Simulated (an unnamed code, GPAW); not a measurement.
**Accuracy in the optics of WS2 (model structure)**

Aim: to see which settings the spectrum of WS2 (model structure) depends on. The structure is a model built here, which may or may not match a known phase. The cell is first relaxed with the unnamed code.

Main program and level: GPAW 26.7.0; DFT, LDA, plane-wave PAW (GPAW data sets), scalar-relativistic, RPA, optical limit.

### 1. Starting point

The cell holds 3 atoms: 1 W and 2 S. Its edges and angles: a = 3.232 Å, b = 3.232 Å, c = 30.184 Å, α = 90.0°, β = 90.0°, γ = 120.0°. All Mo replaced by W in a single layer of MoS2. Vacuum lies along c. The height across the vacuum is the one that the program set for its solve, not the one typed.

Structure file:

```cif
data_structure
_symmetry_space_group_name_H-M 'P 1'
_symmetry_Int_Tables_number 1
_cell_length_a 3.2317
_cell_length_b 3.2317
_cell_length_c 30.1844
_cell_angle_alpha 90.000
_cell_angle_beta 90.000
_cell_angle_gamma 120.000
_cell_volume 273.01
loop_
_atom_site_label
_atom_site_type_symbol
_atom_site_fract_x
_atom_site_fract_y
_atom_site_fract_z
_atom_site_occupancy
W1 W 0.00000 0.00000 0.31689 1
S2 S 0.66667 0.33333 0.26401 1
S3 S 0.66667 0.33333 0.36977 1
```

### 2. Relaxation

The structure was built or cut out here, so it is relaxed before any spectrum is computed.

This step: DFT, LDA, plane-wave PAW, default files, scalar-relativistic, relaxation (unnamed code).

Input file input.yaml:

```yaml
crystal:
  lattice:
    - [3.2316835169, 0.0, 0.0]
    - [-1.6158417585, 2.7987200227, 0.0]
    - [0.0, 0.0, 19.130296]
  atoms:
    - { symbol: W, position: [0.0, 0.0, 0.5] }
    - { symbol: S, position: [0.6666666667, 0.3333333333, 0.41656653] }
    - { symbol: S, position: [0.6666666667, 0.3333333333, 0.58343347] }
  periodic: [true, true, false]
kpoints:
  mp_grid: { grid: [8, 8, 1] }
scf:
  occupations: { method: fermi_dirac, width: 0.05 }
hamiltonian:
  xc: lda
output:
  forces: true
  stress: true
relax:
  f_tol: 0.02
  max_steps: 50
  cell: {}
```

Launch:

```console
dft run input.yaml --threads 1 --pin off --max-ram 4096MiB --backend cpu --events-out ev --progress --plain --runs-dir out
```

Numbers of over 12 decimals in the logs are rounded to 6 here.

What it wrote:

```text
[...]
F+E_penalty+E_count = -11871.58323675 eV   max|allowed force component| = 1.087e-3 eV/Å   (the final SCF, on the basis selected at the relaxed cell)
  cell:  # Å, volume = 255.3282 Å³
    - [3.125306, 2.7917341248905427e-11, 0.0]
    - [-1.562653, 2.706595, 0.0]
    - [0.0, 0.0, 30.184428]
  atoms:
    - { symbol: W, position: [3.2895497025451866e-17, 4.111937129797065e-18, 0.316890] }
    - { symbol: S, position: [0.666667, 0.333333, 0.265193] }
    - { symbol: S, position: [0.666667, 0.333333, 0.368588] }
[key lines of the parts left out:]
SCF converged after 6 iterations
Free energy (F): -11871.583237 eV
Fermi energy:    -4.968959 eV
P = ½ c Tr σ = 0.0076 N/m
```

Wall time 12 s (1 thread of Intel Xeon 6975P-C (Granite Rapids), shared host); peak memory 0.45 GiB.

With the open boundary the program solves in a cell lengthened to 30.2 Å along the normal; volumes below are of that cell.

Step by step:

| step | energy less that of the first step (eV) | largest force component (eV/Å) | volume (Å³) |
| --- | --- | --- | --- |
| 1 | 0.0000 | 1.3604 | 273.01 |
| 2 | -0.1848 | 0.7476 | 252.42 |
| 3 | -0.2112 | 0.1868 | 254.63 |
| 4 | -0.2129 | 0.0034 | 255.90 |
| 5 | -0.2131 | 0.0009 | 255.33 |
| 6* | -0.2126 | 0.0011 | 255.33 |

Relaxation steps marked * repeat the geometry before them on a plane-wave basis chosen anew for their cell, so energy and pressure can jump there.

Forces are held to the 12 operations that the run works with; a distortion that breaks them can't arise in this run.

| cell as run | before | after | change |
| --- | --- | --- | --- |
| a (Å) | 3.232 | 3.125 | -3.3 % |
| b (Å) | 3.232 | 3.125 | -3.3 % |

The atoms that moved most (Å, along periodic axes as changes of fractional coordinates times the final cell, across vacuum about the mean position):

| atom | dx | dy | dz | length |
| --- | --- | --- | --- | --- |
| S2 | 0.000 | 0.000 | 0.036 | 0.036 |
| S3 | 0.000 | 0.000 | -0.036 | 0.036 |

The relaxed structure:

```
W S
1.0
     3.12531    0.00000    0.00000
    -1.56265    2.70659    0.00000
     0.00000    0.00000   30.18443
W S
1 2
Direct
  0.00000 0.00000 0.31689
  0.66667 0.33333 0.26519
  0.66667 0.33333 0.36859
```

The relaxation ends with a largest force component of 0.0011 eV/Å.

### 3. Ground state

First the ground state: is it a metal or has it a gap?

This step: DFT, LDA, plane-wave PAW (GPAW data sets), scalar-relativistic, ground state (GPAW 26.7.0).

The cell differs from the one that the last finished run ended in (c 30.184 → 19.130 Å).

Input file gs.py:

```python
from ase import Atoms
from ase.dft.bandgap import bandgap
from gpaw import GPAW, PW, FermiDirac

atoms = Atoms(['W', 'S', 'S'],
              cell=[[3.125306313551, 0.000000000000, 0.000000000000],
                    [-1.562653156775, 2.706594662143, 0.000000000000],
                    [0.000000000000, 0.000000000000, 19.130296000000]],
              scaled_positions=[[0.000000000000, 0.000000000000, 0.500000000000],
                                [0.666666666667, 0.333333333333, 0.418429732400],
                                [0.666666666667, 0.333333333333, 0.581570267600]],
              pbc=[True, True, False])
atoms.calc = GPAW(mode=PW(400), xc='LDA', kpts={'size': (8, 8, 1), 'gamma': True},
                  occupations=FermiDirac(0.05), maxiter=150, txt='gs.txt')
print('energy (eV)', atoms.get_potential_energy())
print('Fermi level (eV)', atoms.calc.get_fermi_level())
print('valence electrons', atoms.calc.get_number_of_electrons())
print('gap (eV)', bandgap(atoms.calc, output=None)[0])
print('direct gap (eV)', bandgap(atoms.calc, direct=True, output=None)[0])
atoms.calc.write('gs.gpw')
```

Launch:

```console
OMP_NUM_THREADS=1 python gs.py
```

What it wrote:

```text
__  _  _
 | _ |_)|_||  |
 |__||  | ||/\| - 26.7.0

Versions:
  Python: 3.12.14
  ASE:    3.29.0
  Numpy:  2.5.5
  Scipy:  1.18.1
  Libxc:  7.0.0

Input parameters:
  mode=PW(ecut=400.0),
  kpts=MonkhorstPack(size=(8, 8, 1), gamma=True),
  maxiter=150,
  occupations=Occupations(name='fermi-dirac', width=0.05, fixmagmom=False),
  xc=XC(name='LDA')

Diagonalizing LCAO Hamiltonian
Converting LCAO to pw mode

            S

[...]
|         18 |         4.202 |     0.000 |
|         19 |         4.403 |     0.000 |

Gap: 2.328 eV
Transition (v -> c):
  (s=0, k=0, n=12, [0.00, 0.00, 0.00]) -> (s=0, k=4, n=13, [0.38, -0.12, 0.00])
Direct/indirect transitions are different
Direct gap: 2.454 eV
Transition at: (s=0, k=6, n=12, [0.38, 0.38, 0.00])
vacuum-level: 4.551  # V

--- standard output ---
energy (eV) -24.825309
Fermi level (eV) -0.455030
valence electrons 26.0
gap (eV) 2.328182
direct gap (eV) 2.454142
[key lines of the parts left out:]
Converged in 14 steps
Free energy:     -24.825309
dipole moment: (-2.195252, -12.195761, 0.000022)  # |e|*Ang
```

This step gave:

| Item | Value |
| --- | --- |
| energy | -24.83 eV |
| Fermi energy | -0.4550 eV |
| gap on the k-mesh | 2.328 eV |
| direct gap on the mesh | 2.454 eV |
| electrons | 26 |

There is a gap, 2.33 eV on this mesh (points off the mesh can give less), so no carriers' term is needed.

### 4. Bands for the response

At the fixed density, many empty bands are solved on the mesh of the response, since the spectrum sums over them.

This step: DFT, LDA, plane-wave PAW (GPAW data sets), scalar-relativistic, bands at fixed density (GPAW 26.7.0).

Input file nscf.py:

```python
from ase.dft.bandgap import bandgap
from gpaw import GPAW, FermiDirac

calc = GPAW('gs.gpw').fixed_density(kpts={'size': (24, 24, 1), 'gamma': True}, nbands=51, convergence={'bands': 45},
                                    occupations=FermiDirac(0.001), txt='nscf.txt')
print('gap (eV)', bandgap(calc, output=None)[0])
print('direct gap (eV)', bandgap(calc, direct=True, output=None)[0])
print('top band over the Fermi level (eV)', min(calc.get_eigenvalues(kpt=k)[44] for k in range(len(calc.get_ibz_k_points()))) - calc.get_fermi_level())
calc.write('full.gpw', mode='all')
```

Launch:

```console
OMP_NUM_THREADS=1 python nscf.py
```

What it wrote:

```text
Diagonalizing LCAO Hamiltonian
Converting LCAO to pw mode
convergence criteria:
- Maximum integral of absolute [eigenst]ate change: 4e-08 eV^2 / valence electron
maximum number of iterations: 150

SCF iterations
|iter     |      energy | eigst |  dens |
|iter:   1||             | +3.30 |       |
|iter:   2||             | +1.96 |       |
|iter:   3||             | +1.00 |       |
[...]
|iter:  14||             | -7.03 |       |
|iter:  15||             | -7.37 |       |
|iter:  16||             | -7.76c|       |
SCF steps: 16
  __  _  _
 | _ |_)|_||  |
 |__||  | ||/\| - 26.7.0

Versions:
  Python: 3.12.14
  ASE:    3.29.0
  Numpy:  2.5.5
  Scipy:  1.18.1
  Libxc:  7.0.0

Input parameters:
  mode=PW(ecut=400.0),
  convergence={'bands': 45},
  gpts=array([15, 15, 90]),
  kpts=MonkhorstPack(size=(24, 24, 1), gamma=True),
  maxiter=150,
  nbands=51,
  occupations=Occupations(name='fermi-dirac', width=0.001, fixmagmom=False),
  parallel={},
  xc=XC(name='LDA')

--- standard output ---
gap (eV) 1.988096
direct gap (eV) 1.988096
top band over the Fermi level (eV) 17.453749
```

Read-outs, printed or worked out from the files:

```
gap on the k-mesh      : 1.988 eV
direct gap on the mesh : 1.988 eV
```

### 5. Dielectric function, RPA

Transitions between filled and empty bands, summed over the zone, give the optical response, so mesh, band count and broadening shape it.

The induced potential is part of this response.

This step: DFT, LDA, plane-wave PAW (GPAW data sets), scalar-relativistic, RPA, optical limit (GPAW 26.7.0).

Input file df.py:

```python
from gpaw.response.df import DielectricFunction

df = DielectricFunction('full.gpw', frequencies={'type': 'nonlinear', 'domega0': 0.03, 'omega2': 8},
                        ecut=80,
                        eta=0.15,
                        nbands=45,
                        truncation='2D',
                        txt='df.txt')
for direction in ['x', 'z']:
    df.get_polarizability(xc='RPA', direction=direction, filename=f'df_{direction}.csv')
```

Launch:

```console
OMP_NUM_THREADS=1 python df.py
```

What it wrote:

```text
Using integrator: PointIntegrator
NonLinearFrequencyDescriptor(from 0.000 to 98.221 eV, 539 points)
Nonperiodic BCs:  [False False  True]
Using integrator: PointIntegrator
NonLinearFrequencyDescriptor(from 0.000 to 98.221 eV, 539 points)
Nonperiodic BCs:  [False False  True]

Calculating chi0 body with:
    Ground state adapter containing:
    Number of spins: 1
    Number of kpoints: 576
    Number of irreducible kpoints: 61
    Number of completely occupied states: 13
    Number of partially occupied states: 13

    Linear response parametrization:
    q_c: [0.0, 0.0, 0.0]
[...]
Calculating chi0 optical extensions with:
    Ground state adapter containing:
    Number of spins: 1
    Number of kpoints: 576
    Number of irreducible kpoints: 61
    Number of completely occupied states: 13
    Number of partially occupied states: 13

    Linear response parametrization:
    Number of frequency points: 539
    Planewave cutoff: 80.0
    Number of bands: 45
    Number of planewaves: 255
    Broadening (eta): 0.15
Integrating chi0 head and wings.

Symmetries of q_c:
    Direct symmetries (Uq -> q): 12
    Indirect symmetries (TUq -> q): 12
In total 24 allowed symmetries.

61 groups of equivalent kpoints. 89.409722% reduction.

Integral kind: spectral function wings
```

Read-outs, printed or worked out from the files:

| Quantity | Value |
| --- | --- |
| static polarisability along x | 5.43 Å |
| strongest absorbance peak | 4.196 eV |
| peak absorbance | 17.80 % |

The absorbance of the free sheet, E ∥ x has structure finer than the step of the table below, so its rows give means over 0.5 eV, whole bins alone (the curve runs from 0 to 17.4 eV). Peaks (eV: height): 3.38: 16.5, 4.20: 17.8, 11.48: 12.0.

Values under the direct gap are tails of Lorentzian lines. The absorbance of the free sheet, E ∥ x by photon energy; means over each step:

| photon energy (eV) | absorbance of the free sheet, E ∥ x (%) |
| --- | --- |
| 0.5 | 0.0199 |
| 1.0 | 0.0903 |
| 1.5 | 0.315 |
| 2.0 | 1.76 |
| 2.5 | 4.17 |
| 3.0 | 11.8 |
| 3.5 | 15.4 |
| 4.0 | 15.5 |
| 4.5 | 15.8 |
| 5.0 | 15.2 |
| 5.5 | 13.6 |
| 6.0 | 13.4 |
| 6.5 | 13.6 |
| 7.0 | 14.4 |
| 7.5 | 12.9 |
| 8.0 | 9.77 |
| 8.5 | 10.1 |
| 9.0 | 10.5 |
| 9.5 | 9.36 |
| 10.0 | 10.6 |
| 10.5 | 10.9 |
| 11.0 | 10.9 |
| 11.5 | 11.3 |
| 12.0 | 9.45 |
| 12.5 | 9.09 |
| 13.0 | 8.21 |
| 13.5 | 8.21 |
| 14.0 | 7.62 |
| 14.5 | 6.79 |
| 15.0 | 6.30 |
| 15.5 | 5.93 |
| 16.0 | 5.71 |
| 16.5 | 5.66 |
| 17.0 | 4.50 |

### 6. Local-field cutoff, 20 eV

The size of the dielectric matrix is changed.

Input file df.py:

```python
from gpaw.response.df import DielectricFunction

df = DielectricFunction('full.gpw', frequencies={'type': 'nonlinear', 'domega0': 0.03, 'omega2': 8},
                        ecut=20,
                        eta=0.15,
                        nbands=45,
                        truncation='2D',
                        txt='df.txt')
for direction in ['z']:
    df.get_polarizability(xc='RPA', direction=direction, filename=f'df_{direction}.csv')
```

Launch:

```console
OMP_NUM_THREADS=1 python df.py
```

What it wrote:

```text
Using integrator: PointIntegrator
NonLinearFrequencyDescriptor(from 0.000 to 98.221 eV, 539 points)
Nonperiodic BCs:  [False False  True]
Using integrator: PointIntegrator
NonLinearFrequencyDescriptor(from 0.000 to 98.221 eV, 539 points)
Nonperiodic BCs:  [False False  True]

Calculating chi0 body with:
    Ground state adapter containing:
    Number of spins: 1
    Number of kpoints: 576
    Number of irreducible kpoints: 61
    Number of completely occupied states: 13
    Number of partially occupied states: 13

    Linear response parametrization:
    q_c: [0.0, 0.0, 0.0]
[...]
Calculating chi0 optical extensions with:
    Ground state adapter containing:
    Number of spins: 1
    Number of kpoints: 576
    Number of irreducible kpoints: 61
    Number of completely occupied states: 13
    Number of partially occupied states: 13

    Linear response parametrization:
    Number of frequency points: 539
    Planewave cutoff: 20.0
    Number of bands: 45
    Number of planewaves: 13
    Broadening (eta): 0.15
Integrating chi0 head and wings.

Symmetries of q_c:
    Direct symmetries (Uq -> q): 12
    Indirect symmetries (TUq -> q): 12
In total 24 allowed symmetries.

61 groups of equivalent kpoints. 89.409722% reduction.

Integral kind: spectral function wings
```

The local-field cutoff is low, so local fields may not be converged.

The runs together. Table of Im polarisability per area by photon energy; read off at these points:

| photon energy (eV) | base run (Å) | local-field cutoff, 20 eV (Å) |
| --- | --- | --- |
| 0.00 | 0 | 0 |
| 0.50 | 1.9e-4 | 1.9e-4 |
| 1.00 | 3.9e-4 | 3.8e-4 |
| 1.50 | 6.2e-4 | 6.0e-4 |
| 2.00 | 9.0e-4 | 8.7e-4 |
| 2.50 | 0.00133 | 0.00129 |
| 3.00 | 0.00282 | 0.00265 |
| 3.50 | 0.00811 | 0.00777 |
| 4.00 | 0.0115 | 0.0108 |
| 4.50 | 0.0107 | 0.0105 |
| 5.00 | 0.0156 | 0.0169 |
| 5.50 | 0.0205 | 0.0203 |
| 6.00 | 0.0439 | 0.0417 |
| 6.50 | 0.0332 | 0.0309 |
| 7.00 | 0.0424 | 0.0403 |
| 7.50 | 0.0468 | 0.0458 |
| 8.00 | 0.0605 | 0.0584 |
| 8.50 | 0.0679 | 0.0634 |
| 9.00 | 0.0727 | 0.0645 |
| 9.50 | 0.0761 | 0.0709 |
| 10.00 | 0.0792 | 0.0755 |
| 10.50 | 0.0842 | 0.0689 |
| 11.00 | 0.0633 | 0.0540 |
| 11.50 | 0.0729 | 0.0644 |
| 12.00 | 0.0876 | 0.0819 |
| 12.50 | 0.117 | 0.103 |
| 13.00 | 0.122 | 0.103 |
| 13.50 | 0.124 | 0.109 |
| 14.00 | 0.124 | 0.109 |
| 14.50 | 0.148 | 0.121 |
| 15.00 | 0.154 | 0.134 |
| 15.50 | 0.159 | 0.133 |
| 16.00 | 0.176 | 0.150 |
| 16.50 | 0.198 | 0.179 |
| 17.00 | 0.239 | 0.200 |
| 17.07 | 0.245 | 0.202 |
| 17.17 | 0.246 | 0.201 |

### 7. Scissors of 1.5 eV

A scissors shift moves all empty bands up rigidly, as a cheap stand-in for the quasiparticle correction.

Input file df.py:

```python
from gpaw.response.df import DielectricFunction

df = DielectricFunction('full.gpw', frequencies={'type': 'nonlinear', 'domega0': 0.03, 'omega2': 8},
                        ecut=80,
                        eta=0.15,
                        nbands=45,
                        truncation='2D',
                        eshift=1.5,
                        txt='df.txt')
for direction in ['x']:
    df.get_polarizability(xc='RPA', direction=direction, filename=f'df_{direction}.csv')
```

Launch:

```console
OMP_NUM_THREADS=1 python df.py
```

What it wrote:

```text
Using integrator: PointIntegrator
NonLinearFrequencyDescriptor(from 0.000 to 98.221 eV, 539 points)
Nonperiodic BCs:  [False False  True]
Using integrator: PointIntegrator
NonLinearFrequencyDescriptor(from 0.000 to 98.221 eV, 539 points)
Nonperiodic BCs:  [False False  True]

Calculating chi0 body with:
    Ground state adapter containing:
    Number of spins: 1
    Number of kpoints: 576
    Number of irreducible kpoints: 61
    Number of completely occupied states: 13
    Number of partially occupied states: 13

    Linear response parametrization:
    q_c: [0.0, 0.0, 0.0]
[...]
Calculating chi0 optical extensions with:
    Ground state adapter containing:
    Number of spins: 1
    Number of kpoints: 576
    Number of irreducible kpoints: 61
    Number of completely occupied states: 13
    Number of partially occupied states: 13

    Linear response parametrization:
    Number of frequency points: 539
    Planewave cutoff: 80.0
    Number of bands: 45
    Number of planewaves: 255
    Broadening (eta): 0.15
Integrating chi0 head and wings.

Symmetries of q_c:
    Direct symmetries (Uq -> q): 12
    Indirect symmetries (TUq -> q): 12
In total 24 allowed symmetries.

61 groups of equivalent kpoints. 89.409722% reduction.

Integral kind: spectral function wings
```

Numbers from this step:

```
static polarisability along x : 4.084 Å
strongest absorbance peak     : 5.691 eV
peak absorbance               : 22.69 %
```

The absorbance of the free sheet has structure finer than the step of the table below, so its rows give means over 0.5 eV, whole bins alone (the curve runs from 0 to 17.4 eV). Peaks (eV: height): base run 3.38: 16.5, 4.20: 17.8, 11.48: 12.0; scissors of 1.5 eV 4.89: 22.2, 5.71: 22.6, 13.00: 13.4.

The runs together. Absorbance of the free sheet against photon energy; means over each step:

| photon energy (eV) | base run (%) | scissors of 1.5 eV (%) |
| --- | --- | --- |
| 0.5 | 0.0199 | 0.00645 |
| 1.0 | 0.0903 | 0.0259 |
| 1.5 | 0.315 | 0.0644 |
| 2.0 | 1.76 | 0.136 |
| 2.5 | 4.17 | 0.280 |
| 3.0 | 11.8 | 0.676 |
| 3.5 | 15.4 | 3.04 |
| 4.0 | 15.5 | 6.52 |
| 4.5 | 15.8 | 16.6 |
| 5.0 | 15.2 | 20.8 |
| 5.5 | 13.6 | 20.2 |
| 6.0 | 13.4 | 20.0 |
| 6.5 | 13.6 | 18.9 |
| 7.0 | 14.4 | 16.7 |
| 7.5 | 12.9 | 16.2 |
| 8.0 | 9.77 | 16.2 |
| 8.5 | 10.1 | 17.0 |
| 9.0 | 10.5 | 15.1 |
| 9.5 | 9.36 | 11.4 |
| 10.0 | 10.6 | 11.7 |
| 10.5 | 10.9 | 12.1 |
| 11.0 | 10.9 | 10.7 |
| 11.5 | 11.3 | 12.0 |
| 12.0 | 9.45 | 12.3 |
| 12.5 | 9.09 | 12.2 |
| 13.0 | 8.21 | 12.6 |
| 13.5 | 8.21 | 10.5 |
| 14.0 | 7.62 | 10.1 |
| 14.5 | 6.79 | 9.13 |
| 15.0 | 6.30 | 9.08 |
| 15.5 | 5.93 | 8.42 |
| 16.0 | 5.71 | 7.50 |
| 16.5 | 5.66 | 6.95 |
| 17.0 | 4.50 | 6.52 |

The static polarisability goes from 5.43 to 4.08 Å and the strongest peak goes from 4.20 to 5.69 eV.

(Continued in part 2 of 2.)

[Machine, clock and banner lines and Python warnings are left out of the logs.]

[Logs are printed without paths, hosts, clocks, repeated set-up lines and the standing remarks that a program may print on its own settings, such as how far it seeks lower states.]

[Hosts, paths, dates, database ids (printed as entryN), source tags and the programs' standing remarks are cut or masked in the printed files.]
